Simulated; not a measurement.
# Monolayer ScHCl: surface electronic structure

How far below the vacuum do the levels of monolayer ScHCl lie, and where along the normal do they sit?

Calculated with an electronic-structure code; DFT, LDA, plane-wave PAW, default files, scalar-relativistic.

Most raw output is cut from this account.

**1. The structure**

Symmetry: R-3m, No. 166, trigonal system. The conventional cell has a = 3.495 Å, b = 3.495 Å, c = 27.695 Å, α = 90.00°, β = 90.00°, γ = 120.00°. Nearest to Sc lie 4 H at 2.00 to 2.08 Å and 3 Cl at 2.59 Å. Nearest to Cl lie 3 Sc at 2.59 Å. H has 4 Sc at 2.00 to 2.08 Å nearest. Farther neighbours and most contacts between anions are not listed.

**2. The crystal that the slab is cut from**

The crystal itself, as given and without relaxation, is the reference for what the surface changes.

Input file input.yaml:

```yaml
crystal:
  lattice:
    - [1.7476266831, 1.0089927359, 9.2316645878]
    - [-1.7476266831, 1.0089927359, 9.2316645878]
    - [0.0, -2.0179854718, 9.2316645878]
  atoms:
    - { symbol: Sc, position: [0.12136749, 0.12136749, 0.12136749] }
    - { symbol: Sc, position: [0.87863251, 0.87863251, 0.87863251] }
    - { symbol: Cl, position: [0.60369742, 0.60369742, 0.60369742] }
    - { symbol: Cl, position: [0.39630258, 0.39630258, 0.39630258] }
    - { symbol: H, position: [0.19363844, 0.19363844, 0.19363844] }
    - { symbol: H, position: [0.80636156, 0.80636156, 0.80636156] }
kpoints:
  mp_grid: { grid: [14, 14, 14] }
scf:
  occupations: { method: fermi_dirac, width: 0.05 }
  n_extra_bands: 12
hamiltonian:
  xc: lda
  pseudopotentials: { kind: paw }
output:
  forces: true
  stress: true
  efg: { contact_densities: true }
  dos:
    projected: true
    de: 0.05
    e_range: [-30, 12]
    nscf_kmesh: { grid: [18, 18, 18] }
```

Started as:

```sh
$ dft run input.yaml --threads 2 --pin off --max-ram 4096MiB --backend cpu --events-out ev --progress --plain --runs-dir out
```

Wall time 57 s (2 threads of Arm Neoverse V1, shared host); peak memory 0.98 GiB.

This step gave:

```
free energy                                    : -6306.1244 eV
energy at zero smearing                        : -6306.1197 eV
smearing term TS                               : 0.009390 eV
Fermi energy                                   : 7.694 eV
symmetry operations                            : 12
pressure                                       : -4.751 GPa
zero of energy                                 : Fermi level
share of occupied states in no projected shell : 0.0054 of the occupied states in the window
DOS at the Fermi level                         : 1.298 states/eV/cell
```

Simulated valence spectra by photon energy, shown to 13 eV, since a deeper line would dwarf them at some energies; the 100 % can be that line's tail at the edge; this run's widths, added to any smearing of the DOS itself: Gaussian 0.2 eV, Lorentzian 0.1 eV plus 0.03 an eV of depth. The intensity by binding energy, zero at the Fermi level; values in % of the maximum within 13 eV:

```csv
binding energy (eV),21.2 eV,60 eV,1486.7 eV,5950 eV,9251.7 eV
-1,0.319,0.638,0.475,0.740,0.907
0,3.47,12.1,1.39,1.46,1.74
1,11.1,38.9,4.04,4.41,5.50
2,2.09,5.50,1.53,1.95,2.31
3,1.89,2.31,2.15,2.62,2.92
4,14.3,15.6,13.3,13.7,13.9
5,99.2,98.2,99.3,99.3,98.9
6,49.5,44.8,56.0,61.5,65.1
7,29.5,27.9,32.6,45.2,54.2
8,5.77,5.31,7.93,18.8,26.5
9,1.07,1.12,1.93,3.74,4.94
10,0.538,0.644,1.47,3.15,4.24
11,0.335,0.486,1.47,3.55,4.89
12,-,0.446,1.71,4.58,6.44
```

Recipe: projected DOS times atomic cross section and asymmetry factor (unpolarised light, 90° from the beam), occupied states only, Fermi edge at 20 K, a Lorentzian width of 0.1 eV growing by 0.03 eV per eV of binding energy, and a resolution of 0.2 eV. Curves are cut 10 eV under the photon energy, above any shell that the free atom's threshold puts out of reach, or at the lower edge of the window: 11.2 eV at 21.2 eV, 30 eV at 60 eV, 30 eV at 1486.7 eV, 30 eV at 5950 eV and 30 eV at 9251.7 eV. Matrix elements of the solid and inelastic losses aren't modelled, nor non-dipole terms, which matter above 3 keV.

Share of each shell in the spectrum's area (%), by photon energy:

| shell | 21.2 eV | 60 eV | 1486.7 eV | 5950 eV | 9251.7 eV |
| --- | --- | --- | --- | --- | --- |
| Sc 4s | 0.1 | 0.5 | 0.8 | 2.1 | 2.6 |
| Sc 3p | 0.0 | 13.7 | 61.4 | 44.0 | 36.4 |
| Sc 3d | 20.3 | 48.4 | 0.8 | 0.1 | 0.1 |
| Cl 3s | 0.0 | 11.1 | 20.9 | 44.9 | 54.1 |
| Cl 3p | 68.5 | 22.8 | 15.9 | 8.8 | 6.8 |
| H 1s | 11.0 | 3.3 | 0.0 | 0.0 | 0.0 |

The DOS rests on a finite mesh, so a small value at the Fermi level is uncertain. At the Fermi level the DOS is 1.30 states/eV a cell, and on the broadened curves Sc 3d holds 94 % of the total there.

**3. Relaxing the atoms**

System of this step: ScHCl. The cell holds 6 atoms: 2 Cl, 2 Sc and 2 H. Its edges and angles: a = 3.495 Å, b = 3.495 Å, c = 20.744 Å, α = 90.0°, β = 90.0°, γ = 120.0°. It derives from ScHCl. How the cell was made: sheets cut from a layered crystal; 1 sheet. Regions: L1, 1 atom (1 Cl); L2, 1 atom (1 Sc); L3, 1 atom (1 H); in, 2 atoms (1 H and 1 Sc); rest, 1 atom (1 Cl). Vacuum lies along c.

Levels and vacuum steps follow bond lengths, so the atoms are relaxed first. A dispersion term is on. Its parameters are those fitted for PBE, a rough choice beside LDA, which binds strongly by itself.

Input file input.yaml:

```yaml
crystal:
  lattice:
    - [3.495253366, 0.0, 0.0]
    - [-1.747626683, 3.026978208, 0.0]
    - [0.0, 0.0, 20.7437988004]
  atoms:
    - { symbol: Cl, position: [0.333333333, 0.666666667, 0.638446165] }
    - { symbol: Sc, position: [0.666666667, 0.333333333, 0.560478817] }
    - { symbol: H, position: [0.0, 0.0, 0.536009947] }
    - { symbol: H, position: [0.666666667, 0.333333333, 0.463990053] }
    - { symbol: Sc, position: [0.0, 0.0, 0.439521183] }
    - { symbol: Cl, position: [0.333333333, 0.666666667, 0.361553835] }
kpoints:
  mp_grid: { grid: [12, 12, 1] }
scf:
  occupations: { method: fermi_dirac, width: 0.05 }
  n_extra_bands: 8
hamiltonian:
  xc: lda
  pseudopotentials: { kind: paw }
  dispersion: d3bj
output:
  forces: true
  write_potential: true
  volumetric_format: []
relax:
  f_tol: 0.03
  max_steps: 45
  cell: { fix: [c, alpha, beta] }
```

Elapsed: 20 s, on 2 threads; peak memory 0.48 GiB; 39 s of CPU time.

Step by step:

| step | energy less that of the first step (eV) | largest force component (eV/Å) | pressure (GPa) | volume (Å³) |
| --- | --- | --- | --- | --- |
| 1 | 0.0000 | 0.6391 | -2.85 | 219.47 |
| 2 | -0.0360 | 1.1764 | 1.99 | 199.97 |
| 3 | -0.1991 | 0.1012 | -0.26 | 203.51 |
| 4 | -0.2013 | 0.0215 | -0.02 | 203.78 |
| 5 | -0.2015 | 0.0037 | 0.00 | 203.36 |
| 6* | -0.2001 | 0.0039 | 0.00 | 203.36 |

Relaxation steps marked * repeat the geometry before them on a plane-wave basis chosen anew for their cell, so energy and pressure can jump there.

The run keeps the 12 symmetry operations that it works with, so distortions that break them were not tested.

```csv
cell as run,before,after,change
a (Å),3.495,3.365,-3.7 %
b (Å),3.495,3.365,-3.7 %
```

The atoms that moved most (Å, along periodic axes as changes of fractional coordinates times the final cell, across vacuum about the mean position):

```
atom     dx     dy      dz  length
 Cl1  0.000  0.000  -0.050   0.050
 Cl6  0.000  0.000   0.050   0.050
  H4  0.000  0.000   0.026   0.026
  H3  0.000  0.000  -0.026   0.026
 Sc5  0.000  0.000   0.015   0.015
 Sc2  0.000  0.000  -0.015   0.015
```

Final coordinates:

```xyz
6
Lattice="3.3646 0.0000 0.0000 -1.6823 2.9138 0.0000 0.0000 0.0000 20.7438" Properties=species:S:1:pos:R:3
Cl    0.0000    1.9425   13.1934
Sc    1.6823    0.9713   11.6119
H     0.0000    0.0000   11.0928
H     1.6823    0.9713    9.6510
Sc    0.0000    0.0000    9.1319
Cl    0.0000    1.9425    7.5504
```

This step gave:

```yaml
free_energy: -6307.4736 eV
energy_at_zero_smearing: -6307.4692 eV
smearing_term_ts: 0.008820 eV
fermi_energy: 1.558 eV
pressure: -2.07e-4 GPa
work_function_upper_face: 4.014 eV
work_function_lower_face: 4.014 eV
```

The relaxation ends with a largest force component of 0.0039 eV/Å.

**4. Bands by layer**

The main run: bands along the zone's path, the projected DOS and the planar potential.

Input file input.yaml:

```yaml
crystal:
  lattice:
    - [3.3645540609, 0.0, 0.0]
    - [-1.6822770304, 2.9137892891, 0.0]
    - [0.0, 0.0, 20.7437988004]
  atoms:
    - { symbol: Cl, position: [0.3333333333, 0.6666666667, 0.6360182682] }
    - { symbol: Sc, position: [0.6666666667, 0.3333333333, 0.5597747361] }
    - { symbol: H, position: [0.0, 0.0, 0.5347533456] }
    - { symbol: H, position: [0.6666666667, 0.3333333333, 0.4652466544] }
    - { symbol: Sc, position: [0.0, 0.0, 0.4402252639] }
    - { symbol: Cl, position: [0.3333333333, 0.6666666667, 0.3639817318] }
kpoints:
  mp_grid: { grid: [12, 12, 1] }
scf:
  occupations: { method: fermi_dirac, width: 0.05 }
  n_extra_bands: 8
hamiltonian:
  xc: lda
  pseudopotentials: { kind: paw }
output:
  forces: true
  write_potential: true
  volumetric_format: []
  efg: { contact_densities: true }
  dos:
    projected: true
    de: 0.05
    e_range: [-30, 12]
    method: { smearing: { sigma: 0.15, scheme: gaussian } }
  eigenstates:
    kpoints:
      - [0.33333333, 0.33333333, 0.0]
      - [0.31666667, 0.31666667, 0.0]
      - [0.3, 0.3, 0.0]
      - [0.28333333, 0.28333333, 0.0]
      - [0.26666667, 0.26666667, 0.0]
      - [0.25, 0.25, 0.0]
      # [... 40 more points ...]
      - [0.36666667, 0.26666667, 0.0]
      - [0.35, 0.3, 0.0]
    e_range: [-8.0, 4.0]
    unfold:
      supercell_matrix: [[1, 0, 0], [0, 1, 0], [0, 0, 1]]
      layers:
        axis: 3
        edges: [0.168725, 0.430777, 0.569223, 0.569705, 0.831275]
```

Run time: 10 s. Hardware: 2 threads; peak memory 0.5 GiB; 20 s of CPU time.

This step gave:

- free energy: -6306.1622 eV
- energy at zero smearing: -6306.1578 eV
- smearing term TS: 0.008821 eV
- DOS at the Fermi level: 1.103 states/eV/cell

A(k,E), total over k along the path and E. Zero: Fermi level.

Ten even steps from '0' (0.11 eV⁻¹) to '9' (5.11 eV⁻¹), each cell a mean:
```
653112542222222223467522235666
543332235544444455652100001245
556554445566666665321112222345
112346676667776654322111112321
000001123456666433321100012100
000000001221112211011222210000
000000012100000022000000000000
000011210000000001210000000000
222221000000000000012211112222
000000000000000000000011110000
000000000000000000000000000000
000000000000000000000000000000
000000000000000000000000000000
000000001223232210000000000000
000000134567876544210000000000
011124666667676667875433211110
555666532343334422346788886555
778863224310001342112455689977
456545552000000024544433333554
642233332100000013442110011246
344321101222112211112222223443
001112210000100001222333332100
```
Columns: k along the path (Å⁻¹) from 0 to 2.95; rows upwards: E (eV) from -7.7 to 2.44.

A(k,E), top over k along the path and E. Zero: Fermi level.

Ten even steps from '0' (0.03 eV⁻¹) to '9' (1.90 eV⁻¹), each cell a mean:
```
321001221111111112233210012333
221111113322222223321000000122
333322222233333332100000011123
011223333333333221111000001110
000000011123332211110000011000
000000000110000100001111100000
000000000000000000000000000000
000000000000000000000000000000
000000000000000000000000000000
000000000000000000000000000000
000000000000000000000000000000
000000000000000000000000000000
000000000000000000000000000000
000000001222222210000000000000
000000134568987643211000000000
000124677788888788876443311000
334467543443334422346777875433
778974235310001353112345579977
566556662100000025654433323565
853334332100000013442110111258
444421101111111110013322234544
001111100000000000112334433110
```
Columns: k along the path (Å⁻¹) from 0 to 2.95; rows upwards: E (eV) from -7.7 to 2.44.

A(k,E), middle over k along the path and E. Zero: Fermi level.

Ten even steps from '_' (0.05 eV⁻¹) to '@' (2.50 eV⁻¹), each cell a mean:
```
%%**==::::--**++--::::::::::::::--==++%%@@##--::--++##%%%%%%
**++======----==**++++======++++++##%%**--............--++**
****####****++++**################**==::::::::::::::::--++**
..::--==++##%%%%%%%%%%@@@@@@%%##**++==----::::......::--::..
________....::::==++##@@%%@@%%**++==----::..____..::::..____
______________..::----......::--::......::::::::::..________
____________..::--..__________..::::..______________________
______....::--::__________________..--::..__________________
----------..__________________________..----::::::::--------
....______________________________________..................
____________________________________________________________
____________________________________________________________
____________________________________________________________
__________________................__________________________
____________..::::::....::......::::..______________________
______..::----::..................::----::............______
++++++++==::..______............____..::==++++++++++++++++++
====----::..____..______________..______..::----====++======
....::::::......__________________......::::::........::....
....______........______________........________________....
............______................____________________......
________..::::::__________________..::::::..........________
```
Columns: k along the path (Å⁻¹) from 0 to 2.95; rows upwards: E (eV) from -7.7 to 2.44.

Peaks of A(k,E) at the labelled points: for each region the eleven nearest the zero at most, each over 6 % of that point's highest, and the highest may be left out; weight and spread sum the levels within three half widths or 0.3 eV, so near peaks share levels. Peaks of the spectral function, the first 40 of 61 rows:

| point | weight on | E (eV) | A (1/eV) | weight near the peak | rms spread of levels (eV) |
| --- | --- | --- | --- | --- | --- |
| K | total | -6.78 | 3.998 | 4 | 0.2 |
| K | total | -6.4 | 4.141 | 4 | 0.2 |
| K | total | -5.48 | 5.026 | 4 | 0.115 |
| K | total | -1.54 | 1.654 | 1 | 0 |
| K | total | 1.36 | 3.685 | 3 | 0.213 |
| K | total | 1.82 | 2.889 | 5 | 0.38 |
| K | total | 2.2 | 4.03 | 4 | 0.282 |
| K | top | -6.78 | 1.699 | 1.752 | 0.2 |
| K | top | -6.4 | 1.815 | 1.752 | 0.2 |
| K | top | -5.58 | 1.754 | 1.201 | 0.1 |
| K | top | -1.54 | 0.185 | 0.106 | 0 |
| K | top | 1.36 | 0.81 | 0.617 | 0.199 |
| K | top | 1.82 | 0.528 | 1.01 | 0.388 |
| K | top | 2.2 | 0.775 | 0.711 | 0.266 |
| K | middle | -6.78 | 0.595 | 0.492 | 0.195 |
| K | middle | -6.4 | 0.507 | 0.492 | 0.195 |
| K | middle | -5.36 | 2.392 | 1.588 | 0.074 |
| K | middle | -1.54 | 1.277 | 0.784 | 0 |
| K | middle | 1.36 | 2.043 | 1.746 | 0.219 |
| K | middle | 1.82 | 1.812 | 2.948 | 0.373 |
| K | middle | 2.2 | 2.457 | 2.551 | 0.29 |
| Γ | total | -7.22 | 1.652 | 1 | 0 |
| Γ | total | -5.02 | 2.328 | 5 | 0.243 |
| Γ | total | -4.46 | 6.693 | 6 | 0.313 |
| Γ | total | 0.56 | 5.402 | 5 | 0.239 |
| Γ | total | 1.04 | 4.333 | 7 | 0.422 |
| Γ | total | 1.56 | 3.887 | 4 | 0.263 |
| Γ | top | -7.22 | 0.525 | 0.315 | 0 |
| Γ | top | -5.02 | 0.901 | 2.233 | 0.223 |
| Γ | top | -4.46 | 3.064 | 2.482 | 0.272 |
| Γ | top | 0.56 | 0.956 | 0.855 | 0.237 |
| Γ | top | 1.04 | 0.752 | 1.312 | 0.438 |
| Γ | top | 1.56 | 0.856 | 0.785 | 0.26 |
| Γ | middle | -7.22 | 0.596 | 0.366 | 0 |
| Γ | middle | -5.06 | 0.534 | 0.419 | 0.27 |
| Γ | middle | -4.44 | 0.562 | 0.744 | 0.224 |
| Γ | middle | -3.98 | 0.886 | 0.744 | 0.224 |
| Γ | middle | 0.56 | 3.454 | 3.255 | 0.24 |
| Γ | middle | 1.04 | 2.797 | 4.328 | 0.409 |
| Γ | middle | 1.56 | 2.148 | 2.402 | 0.262 |

The DOS has structure finer than the step of the table below, so its rows give means over 2 eV, whole bins alone (the curve runs from -30.0 to 2.23 eV). Peaks (eV: height): total -28.5: 28.0, -17.1: 7.79, -5.2: 8.56, 1.1: 6.97; Cl 3p -7.0: 2.33, -5.9: 4.48, -5.1: 5.30; Sc 3d -1.5: 2.49, 0.6: 3.98, 1.1: 5.98, 1.8: 3.96; H 1s -28.7: 0.273, -7.5: 0.857, -5.9: 0.563, -5.3: 2.09; Sc 4s -17.5: 0.350, -7.5: 0.570, -1.5: 0.103.

* holds the states left over by the projection beside any projected weight of its own. The DOS by E, zero at the Fermi level; means over each step; 7 of 8 lines; values in states/eV/cell:

```
E (eV)  total    Cl 3p   Sc 3d     H 1s    Sc 4s   Sc 4p*    Cl 3s
   -28   5.99   0.0268  0.0132   0.0419   0.0123        0   0.0132
   -26      0        0       0        0        0        0        0
   -24      0        0       0        0        0        0        0
   -22      0        0       0        0        0        0        0
   -20      0        0       0        0        0        0        0
   -18   1.51  0.00635  0.0571  0.00173    0.100   0.0162     1.33
   -16  0.488  0.00150  0.0267   3.6e-4  0.00720  0.00458    0.447
   -14      0        0       0        0        0        0        0
   -12      0        0       0        0        0        0        0
   -10      0        0       0        0        0        0        0
    -8   1.29    0.635   0.133    0.284    0.197   0.0229   0.0218
    -6   4.87     3.32   0.712    0.636   0.0916   0.0783   0.0306
    -4   1.83     1.30   0.262    0.237  0.00551   0.0233  0.00348
    -2  0.705   0.0376   0.600  0.00378   0.0263   0.0372   9.8e-4
     0   1.73   0.0725    1.57  0.00340  0.00968   0.0676  0.00349
```

Simulated valence spectra by photon energy, shown to 13 eV, since a deeper line would dwarf them at some energies; the 100 % can be that line's tail at the edge; this run's widths, added to any smearing of the DOS itself: Gaussian 0.2 eV, Lorentzian 0.2 eV plus 0.03 an eV of depth. The intensity by binding energy, zero at the Fermi level; values in % of the maximum within 13 eV:

```csv
binding energy (eV),21.2 eV,150 eV,1486.7 eV,5950 eV,8047.8 eV
-1,0.722,0.879,0.729,0.948,1.04
0,8.46,9.25,2.47,2.07,2.19
1,18.5,20.1,5.30,4.61,4.99
2,6.86,7.53,3.12,3.19,3.42
3,3.20,3.49,3.36,3.75,3.91
4,18.1,18.2,17.9,18.1,18.1
5,96.0,97.3,98.4,98.2,98.0
6,76.3,81.6,87.2,92.1,94.0
7,36.7,42.9,47.7,54.6,57.5
8,-,10.8,14.1,23.3,27.2
9,-,2.48,3.41,5.35,6.14
10,-,1.36,2.16,3.66,4.25
11,-,1.03,1.95,3.71,4.41
12,-,0.931,2.11,4.47,5.41
```

Maxima picked by a test of local sharpness, so broad peaks and shoulders can be missing; peaks within 0.45 eV of a curve's cut are left out. Valence peaks, by row:

| photon energy (eV) | binding energy (eV) | height (% of the maximum within 13 eV) | main shell | its share (%) |
| --- | --- | --- | --- | --- |
| 21.2 | 5.15 | 100 | Cl 3p | 65.73 |
| 21.2 | 1.5 | 36.09 | Sc 3d | 93.35 |
| 21.2 | 0.15 | 11.12 | Sc 3d | 94.47 |
| 150 | 28.5 | 221.5 | Sc 3p | 99.44 |
| 150 | 17.1 | 41.3 | Cl 3s | 90.16 |
| 150 | 6.95 | 43.27 | Cl 3p | 78.64 |
| 150 | 5.1 | 100 | Cl 3p | 74.55 |
| 150 | 1.5 | 39.25 | Sc 3d | 92.62 |
| 150 | 0.15 | 12.13 | Sc 3d | 93.48 |
| 1487 | 28.5 | 559.5 | Sc 3p | 99.63 |
| 1487 | 17.15 | 165.8 | Cl 3s | 97.83 |
| 1487 | 6.95 | 47.98 | Cl 3p | 89.06 |
| 1487 | 5.75 | 92.25 | Cl 3p | 92.37 |
| 1487 | 5.1 | 100 | Cl 3p | 93.63 |
| 1487 | 1.5 | 10.19 | Sc 3d | 54.77 |
| 5950 | 28.5 | 713.8 | Sc 3p | 99.33 |
| 5950 | 17.15 | 506.9 | Cl 3s | 98.56 |
| 5950 | 7 | 54.7 | Cl 3p | 76.04 |
| 5950 | 5.8 | 96.97 | Cl 3p | 86.06 |
| 5950 | 5.1 | 100 | Cl 3p | 91.76 |
| 5950 | 1.5 | 8.738 | Cl 3p | 34.68 |
| 8048 | 28.5 | 740 | Sc 3p | 99.2 |
| 8048 | 17.15 | 648.4 | Cl 3s | 98.61 |
| 8048 | 7.05 | 57.67 | Cl 3p | 69.87 |
| 8048 | 5.8 | 98.84 | Cl 3p | 82.91 |
| 8048 | 5.1 | 100 | Cl 3p | 90.11 |
| 8048 | 1.5 | 9.443 | Sc 4s | 35.84 |

From the Fermi level. Planar mean, electrostatic potential against z:

```csv
z (Å),"planar mean, electrostatic potential (eV)"
0.0,4.01
0.5,4.01
1.0,4.01
1.5,4.01
2.0,4.01
2.5,4.01
3.0,4.01
3.5,4.01
4.0,4.01
4.5,4.01
5.0,4.01
5.5,3.97
6.0,3.78
6.5,2.69
7.0,-3.04
7.5,-9.11
8.0,-7.26
8.5,-6.47
9.0,-12.9
9.5,-11.4
10.0,-2.86
10.5,-0.513
11.0,-7.45
11.5,-13.4
12.0,-9.83
12.5,-5.62
13.0,-9.03
13.5,-6.84
14.0,0.875
14.5,3.46
15.0,3.92
15.5,4.00
16.0,4.01
16.5,4.01
17.0,4.01
17.5,4.01
18.0,4.01
18.5,4.01
19.0,4.01
19.5,4.01
20.0,4.01
20.5,4.01
```

(Part 1 of 2 ends here.)

[Logs are printed without paths, hosts, clocks, repeated set-up lines and the standing remarks that a program may print on its own settings, such as how far it seeks lower states.]

[Hosts, paths, dates, database ids (printed as entryN), source tags and the programs' standing remarks are cut or masked in the printed files.]

[Maps of the electrostatic potential energy from the program leave out the sawtooth potential of an applied field or a dipole correction, so their vacuum need not be flat; work functions include it.]
